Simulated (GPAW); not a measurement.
## MgS (P6_3mc): G0W0 on several meshes in GPAW

Wanted: mesh dependence and cost of G0W0 for MgS (P6_3mc).

Method: LDA and many-body steps on it, plane waves, in GPAW 26.7.0.

## Step 1: The structure

It takes space group P6_3mc (No. 186, hexagonal). Conventional cell: a = 4.035 Å, b = 4.035 Å, c = 6.432 Å, α = 90.00°, β = 90.00°, γ = 120.00°. Nearest to Mg lie 4 S at 2.45 to 2.47 Å. Nearest to S lie 4 Mg at 2.45 to 2.47 Å. Farther neighbours and most contacts between anions are not listed.

As a file:

```cif
data_structure
_symmetry_space_group_name_H-M 'P6_3mc'
_symmetry_Int_Tables_number 186
_cell_length_a 4.0346
_cell_length_b 4.0346
_cell_length_c 6.4323
_cell_angle_alpha 90.000
_cell_angle_beta 90.000
_cell_angle_gamma 120.000
_cell_volume 90.68
loop_
_atom_site_label
_atom_site_type_symbol
_atom_site_symmetry_multiplicity
_atom_site_Wyckoff_symbol
_atom_site_fract_x
_atom_site_fract_y
_atom_site_fract_z
_atom_site_occupancy
Mg1 Mg 2 b 0.66667 0.33333 0.49575 1
S1 S 2 b 0.33333 0.66667 0.37924 1
```

The cell and positions are those that the Materials Project relaxed with its own functionals (PBE, PBE+U or r2SCAN), kept fixed. This is not the form that MgS usually takes at ambient conditions.

## Step 2: Empty states on the mesh, 3×3×2 mesh, 315 bands

This step: GPAW 26.7.0; DFT, LDA, plane waves, PAW.

The sums over transitions need many empty states on a uniform mesh; this step solves for them.

run.py reads:

```python
import json
import numpy as np
from gpaw.mpi import world
from gpaw import GPAW

calc = GPAW('gs.gpw').fixed_density(kpts={'size': (3, 3, 2), 'gamma': True},
    parallel={'domain': 1, 'band': 1},
    txt='nscf.txt')
calc.diagonalize_full_hamiltonian(nbands=315)
calc.write('full.gpw', mode='all')
res = {}
kpts = calc.get_ibz_k_points()
res['kpts'] = kpts
res['eigenvalues'] = [calc.get_eigenvalues(kpt=k) for k in range(len(kpts))]
res['n_electrons'] = calc.get_number_of_electrons()

if world.rank == 0:
    with open('result.json', 'w') as f:
        json.dump(res, f, default=lambda x: x.tolist())
```

Started as:

```
$ mpirun -n 4 gpaw python run.py
```

Numbers of over 12 decimals in the logs are rounded to 6 here.

The log of the run:

```text
Diagonalizing LCAO Hamiltonian
Converting LCAO to pw mode
convergence criteria:
- Maximum integral of absolute [eigenst]ate change: 4e-08 eV^2 / valence electron
maximum number of iterations: 100

SCF iterations
|iter     |     time |      energy | eigst |  dens |
|iter:   1|  |             | +0.70 |       |
|iter:   2|  |             | -0.69 |       |
|iter:   3|  |             | -1.44 |       |
[...]
|iter:  10|  |             | -6.47 |       |
|iter:  11|  |             | -7.13 |       |
|iter:  12|  |             | -7.73c|       |
SCF steps: 12
  __  _  _
 | _ |_)|_||  |
 |__||  | ||/\| - 26.7.0

Input parameters:
  mode=PW(ecut=450.000000),
  convergence={'density': 1e-06, 'bands': -3},
  gpts=array([20, 20, 32]),
  kpts=MonkhorstPack(size=(3, 3, 2), gamma=True),
  maxiter=100,
  nbands=24,
  occupations=Occupations(name='fermi-dirac', width=0.001, fixmagmom=False),
  parallel={'domain': 1, 'band': 1},
  xc=XC(name='LDA')
Matrix size: 1949x1949
# Writing to full.gpw (mode='all')
  [... matrices ...]

timing:  # [seconds]
  Total: 16.713  # ━━━━━━━━━━━━━━━━━━━━━━━━━━━━━━━━━━━━━━━━━━━━━━━━━━━━━━━━━━
```

Wall time 20 s (4 MPI ranks of Arm Neoverse V1, shared host); peak memory 1.6 GiB.

Numbers from this step:

```yaml
gap: 3.153 eV
k_of_the_valence_top: 0, 0, 0
k_of_the_conduction_bottom: 0, 0, 0
least_direct_gap: 3.153 eV
k_points_computed: 6
lowest_point_of_the_top_converged_band_above_the_valence_top: 120.6806 eV
```

On this mesh the gap is 3.153 eV.

## Step 3: 3×3×2

Now the one-shot GW correction: screening in the RPA, then the self-energy of the levels asked for.

This step: G0W0 on LDA, plane waves, PAW.

run.py reads:

```python
import json
import numpy as np
from gpaw.mpi import world
from gpaw.response.g0w0 import G0W0

gw = G0W0('full.gpw',
    filename='gw',
    kpts=[0],
    bands=(14, 18),
    ecut=39,
    nbands=50,
    integrate_gamma='WS',
    ppa=True)
gw.calculate()
res = {mode: {k: v for k, v in r.items() if k != 'sigma_eskwn'}
       for mode, r in gw.all_results.items()}

if world.rank == 0:
    with open('result.json', 'w') as f:
        json.dump(res, f, default=lambda x: x.tolist())
```

Started as:

```
$ mpirun -n 4 gpaw python run.py
```

The log of the run:

```text
Using integrator: PointIntegrator
FrequencyGridDescriptor(from 0.000+0.000j to 0.000+27.211j eV, 2 points)
Nonperiodic BCs:  [False False False]
Using integrator: PointIntegrator
FrequencyGridDescriptor(from 0.000+0.000j to 0.000+27.211j eV, 2 points)
Nonperiodic BCs:  [False False False]
  ___  _ _ _
 |   || | | |
 | | || | | |
 |__ ||_____|
 |___|

BZ k-points: Symmetries present (total): 6

  [... matrices ...]
18 k-points: 3 x 3 x 2 Monkhorst-Pack grid + [0.000000,0.000000,1/4]
6 k-points in the irreducible part of the Brillouin zone
       k-points in crystal coordinates                weights
   0:     0.00000000    0.00000000    0.00000000          1/18
   1:     0.00000000    0.00000000    0.50000000          1/18
   2:     0.33333333    0.00000000    0.00000000          6/18
   3:     0.33333333    0.00000000    0.50000000          6/18
   4:     0.33333333    0.33333333    0.00000000          2/18
   5:     0.33333333    0.33333333    0.50000000          2/18

Distributing spins, k-points and bands (1 x 1 x 4) over 4 processes
Number of blocks: 1

Quasi particle states:
k-points (IBZ indices): [0]
Band range: (14, 18)
  [... matrices ...]
Computational parameters:
Plane wave cut-off: 39 eV
Number of bands: 50
Coulomb cutoff: None
Broadening: 0.1 eV

fxc modes: GW
Kernel: RPA
Using Godby-Needs plasmon-pole approximation:
  Fitting energy: i*E0, E0 = 1.000 Hartree
Summing all q:

Calculating screened Coulomb potential
No Coulomb truncation
FrequencyGridDescriptor(from 0.000+0.000j to 0.000+27.211j eV, 2 points)
Removing empty qpoint cache files...

Calculating chi0 body with:
    Ground state adapter containing:
    Number of spins: 1
    Number of kpoints: 18
    Number of irreducible kpoints: 6
    Number of completely occupied states: 16
    Number of partially occupied states: 16
    Occupied states memory: 3.125 M / cpu

    Linear response parametrization:
    q_c: [0.0, 0.0, 0.0]
    Number of frequency points: 2
    Planewave cutoff: 39.0
    Number of bands: 50
    Number of planewaves: 43
    Broadening (eta): 1e-06
    comm.size: 4
    kncomm.size: 4
    blockcomm.size: 1

    Memory estimate of potentially large arrays:
        chi0_wGG: 0.056427 M / cpu
Integrating chi0 body.

Symmetries of q_c:
    Direct symmetries (Uq -> q): 6
    Indirect symmetries (TUq -> q): 6
In total 12 allowed symmetries.

  [... matrices ...]
6 groups of equivalent kpoints. 66.666667% reduction.

Integral kind: response function
Integrating chi0 head and wings.

Symmetries of q_c:
    Direct symmetries (Uq -> q): 6
    Indirect symmetries (TUq -> q): 6
In total 12 allowed symmetries.

  [... matrices ...]
6 groups of equivalent kpoints. 66.666667% reduction.

Integral kind: response function wings

Calculating chi0 body with:
    Ground state adapter containing:
    Number of spins: 1
    Number of kpoints: 18
    Number of irreducible kpoints: 6
    Number of completely occupied states: 16
    Number of partially occupied states: 16
    Occupied states memory: 3.125 M / cpu

[... the further q-points ...]

Results:
f:      Occupation numbers
eps:     KS-eigenvalues [eV]
vxc:     KS vxc [eV]
exx:     Exact exchange [eV]
sigma:   Self-energies [eV]
dsigma:  Self-energy derivatives
Z:       Renormalization factors
qp:      QP-energies [eV]

k-point 0 (0): (0.000, 0.000, 0.000)                GW
band       f     eps     vxc     exx   sigma  dsigma       Z      qp
                                                                   GW
  14   1.000   1.530 -15.069 -18.191   2.673  -0.260   0.794   1.174
  15   1.000   1.693 -15.157 -18.118   2.576  -0.258   0.795   1.386
  16   0.000   4.845 -10.961  -6.547  -3.042  -0.210   0.826   5.979
  17   0.000   6.119 -10.440  -5.696  -3.084  -0.212   0.825   7.490
```

Elapsed: 5.7 s, on 4 MPI ranks; peak memory 0.93 GiB.

Numbers from this step:

| Quantity | Value |
| --- | --- |
| G0W0 gap on the points computed | 4.593 eV |
| least direct G0W0 gap on the computed points | 4.593 eV |
| Z at the valence top | 0.7947 |
| Z at the conduction bottom | 0.8264 |
| starting gap on the mesh | 3.153 eV |
| k of the valence top | 0, 0, 0 |
| k of the conduction bottom | 0, 0, 0 |

The gap on the mesh goes from 3.15 eV to 4.59 eV, a correction of +1.44 eV.

## Step 4: Empty states on the mesh, 3×3×4 mesh, 60 bands

This step: DFT, LDA, plane waves, PAW.

run.py reads:

```python
import json
import numpy as np
from gpaw.mpi import world
from gpaw import GPAW

calc = GPAW('gs.gpw').fixed_density(kpts={'size': (3, 3, 4), 'gamma': True},
    nbands=70,
    convergence={'bands': 60},
    txt='nscf.txt')
calc.write('full.gpw', mode='all')
res = {}
kpts = calc.get_ibz_k_points()
res['kpts'] = kpts
res['eigenvalues'] = [calc.get_eigenvalues(kpt=k) for k in range(len(kpts))]
res['n_electrons'] = calc.get_number_of_electrons()

if world.rank == 0:
    with open('result.json', 'w') as f:
        json.dump(res, f, default=lambda x: x.tolist())
```

Started as:

```
$ mpirun -n 4 gpaw python run.py
```

The log of the run:

```text
Diagonalizing LCAO Hamiltonian
Converting LCAO to pw mode
convergence criteria:
- Maximum integral of absolute [eigenst]ate change: 4e-08 eV^2 / valence electron
maximum number of iterations: 100

SCF iterations
|iter     |     time |      energy | eigst |  dens |
|iter:   1|  |             | +3.53 |       |
|iter:   2|  |             | +2.28 |       |
|iter:   3|  |             | +1.11 |       |
[...]
|iter:  10|  |             | -6.58 |       |
|iter:  11|  |             | -7.27 |       |
|iter:  12|  |             | -7.81c|       |
SCF steps: 12
  __  _  _
 | _ |_)|_||  |
 |__||  | ||/\| - 26.7.0

Input parameters:
  mode=PW(ecut=450.000000),
  convergence={'bands': 60},
  gpts=array([20, 20, 32]),
  kpts=MonkhorstPack(size=(3, 3, 4), gamma=True),
  maxiter=100,
  nbands=70,
  occupations=Occupations(name='fermi-dirac', width=0.001, fixmagmom=False),
  parallel={},
  xc=XC(name='LDA')
# Writing to full.gpw (mode='all')
  [... matrices ...]

timing:  # [seconds]
  Total: 0.049  # ━━━━━━━━━━━━━━━━━━━━━━━━━━━━━━━━━━━━━━━━━━━━━━━━━━━━━━━━━━━
```

It took 9.3 s on 4 MPI ranks; peak memory 0.66 GiB; 37 s of CPU time.

This step gave:

- gap: 3.153 eV
- k of the valence top: 0, 0, 0
- k of the conduction bottom: 0, 0, 0
- least direct gap: 3.153 eV
- k points computed: 10
- lowest point of the top converged band, above the valence top: 30.00 eV

On this mesh the gap is 3.153 eV.

## Step 5: 3×3×4

This step: G0W0 on LDA, plane waves, PAW.

run.py reads:

```python
import json
import numpy as np
from gpaw.mpi import world
from gpaw.response.g0w0 import G0W0

gw = G0W0('full.gpw',
    filename='gw',
    kpts=[0],
    bands=(14, 18),
    ecut=39,
    nbands=50,
    integrate_gamma='WS',
    ppa=True)
gw.calculate()
res = {mode: {k: v for k, v in r.items() if k != 'sigma_eskwn'}
       for mode, r in gw.all_results.items()}

if world.rank == 0:
    with open('result.json', 'w') as f:
        json.dump(res, f, default=lambda x: x.tolist())
```

Started as:

```
$ mpirun -n 4 gpaw python run.py
```

The log of the run:

```text
Using integrator: PointIntegrator
FrequencyGridDescriptor(from 0.000+0.000j to 0.000+27.211j eV, 2 points)
Nonperiodic BCs:  [False False False]
Using integrator: PointIntegrator
FrequencyGridDescriptor(from 0.000+0.000j to 0.000+27.211j eV, 2 points)
Nonperiodic BCs:  [False False False]
  ___  _ _ _
 |   || | | |
 | | || | | |
 |__ ||_____|
 |___|

BZ k-points: Symmetries present (total): 6

  [... matrices ...]
36 k-points: 3 x 3 x 4 Monkhorst-Pack grid + [0.000000,0.000000,1/8]
10 k-points in the irreducible part of the Brillouin zone
       k-points in crystal coordinates                weights
   0:     0.00000000    0.00000000    0.00000000          1/36
   1:     0.00000000    0.00000000    0.25000000          2/36
   2:     0.00000000    0.00000000    0.50000000          1/36
[...]
8:     0.33333333    0.33333333    0.25000000          4/36
   9:     0.33333333    0.33333333    0.50000000          2/36

Distributing spins, k-points and bands (1 x 1 x 4) over 4 processes
Number of blocks: 1

Quasi particle states:
k-points (IBZ indices): [0]
Band range: (14, 18)
  [... matrices ...]
Computational parameters:
Plane wave cut-off: 39 eV
Number of bands: 50
Coulomb cutoff: None
Broadening: 0.1 eV

fxc modes: GW
Kernel: RPA
Using Godby-Needs plasmon-pole approximation:
  Fitting energy: i*E0, E0 = 1.000 Hartree
Summing all q:

Calculating screened Coulomb potential
No Coulomb truncation
FrequencyGridDescriptor(from 0.000+0.000j to 0.000+27.211j eV, 2 points)
Removing empty qpoint cache files...

Calculating chi0 body with:
    Ground state adapter containing:
    Number of spins: 1
    Number of kpoints: 36
    Number of irreducible kpoints: 10
    Number of completely occupied states: 16
    Number of partially occupied states: 16
    Occupied states memory: 3.125 M / cpu

    Linear response parametrization:
    q_c: [0.0, 0.0, 0.0]
    Number of frequency points: 2
    Planewave cutoff: 39.0
    Number of bands: 50
    Number of planewaves: 43
    Broadening (eta): 1e-06
    comm.size: 4
    kncomm.size: 4
    blockcomm.size: 1

    Memory estimate of potentially large arrays:
        chi0_wGG: 0.056427 M / cpu
Integrating chi0 body.

Symmetries of q_c:
    Direct symmetries (Uq -> q): 6
    Indirect symmetries (TUq -> q): 6
In total 12 allowed symmetries.

  [... matrices ...]
10 groups of equivalent kpoints. 72.222222% reduction.

Integral kind: response function
Integrating chi0 head and wings.

Symmetries of q_c:
    Direct symmetries (Uq -> q): 6
    Indirect symmetries (TUq -> q): 6
In total 12 allowed symmetries.

  [... matrices ...]
10 groups of equivalent kpoints. 72.222222% reduction.

Integral kind: response function wings

Calculating chi0 body with:
    Ground state adapter containing:
    Number of spins: 1
    Number of kpoints: 36
    Number of irreducible kpoints: 10
    Number of completely occupied states: 16
    Number of partially occupied states: 16
    Occupied states memory: 3.125 M / cpu

    Linear response parametrization:
[... the further q-points ...]

Results:
f:      Occupation numbers
eps:     KS-eigenvalues [eV]
vxc:     KS vxc [eV]
exx:     Exact exchange [eV]
sigma:   Self-energies [eV]
dsigma:  Self-energy derivatives
Z:       Renormalization factors
qp:      QP-energies [eV]

k-point 0 (0): (0.000, 0.000, 0.000)                GW
band       f     eps     vxc     exx   sigma  dsigma       Z      qp
                                                                   GW
  14   1.000   1.530 -15.069 -18.193   2.666  -0.260   0.794   1.167
  15   1.000   1.693 -15.157 -18.063   2.525  -0.258   0.795   1.389
  16   0.000   4.845 -10.961  -6.601  -2.988  -0.208   0.828   5.981
  17   0.000   6.119 -10.440  -5.697  -3.071  -0.211   0.826   7.501
```

Wall time 9.7 s (4 MPI ranks); peak memory 0.93 GiB.

This step gave:

```
G0W0 gap on the points computed              : 4.591 eV
least direct G0W0 gap on the computed points : 4.591 eV
Z at the valence top                         : 0.7951
Z at the conduction bottom                   : 0.8276
starting gap on the mesh                     : 3.153 eV
k of the valence top                         : 0, 0, 0
k of the conduction bottom                   : 0, 0, 0
```

Against G0W0 in GPAW (3×3×2 mesh, 50 bands, screening to 39 eV, Godby-Needs plasmon pole), the gap moves by −0.001 eV.

## Step 6: Side by side

Times are wall times on 4 MPI ranks of Arm Neoverse V1, shared host, good to a factor of about two.

```csv
run,mesh,bands,screening cutoff (eV),DFT gap (eV),gap on the mesh (eV),direct (eV),time
3×3×2,3×3×2,50,39,3.153,4.593,4.593,5.7 s
3×3×4,3×3×4,50,39,3.153,4.591,4.591,9.7 s
```

## Step 7: Outcome

| Quantity | Value |
| --- | --- |
| 3×3×2 | 4.593 eV |
| 3×3×4 | 4.591 eV |
| known limits | not at the basis limit; coarse k mesh |

In words: 3×3×4: −0.001 eV against 3×3×2. Bands and cutoff are finite, so the gap is not at the basis limit. The miss can reach some tenths of an eV and take either sign; the mesh is an error of its own. These stock PAW sets were not made for GW. In the G0W0 runs levels were corrected at 1 k point alone, so a gap called «on the mesh» is the least over those, and an edge elsewhere would be missed. The 3×3×2 mesh is coarse for this cell, which bears on the long-range parts of exchange and screening. Mesh or cutoff lie under what a gap needs, so these runs test behaviour and cost; their gaps are not to be quoted.

[Paths, hosts, dates, memory and timing lines, banners, echoed tables and standing remarks are left out of the program output.]

[Logs are printed without paths, hosts, clocks, repeated set-up lines and the standing remarks that a program may print on its own settings, such as how far it seeks lower states.]

[Runs of the session that timed out or met a known fault of the program may be left out.]

[Hosts, paths, dates, database ids (printed as entryN), source tags and the programs' standing remarks are cut or masked in the printed files.]
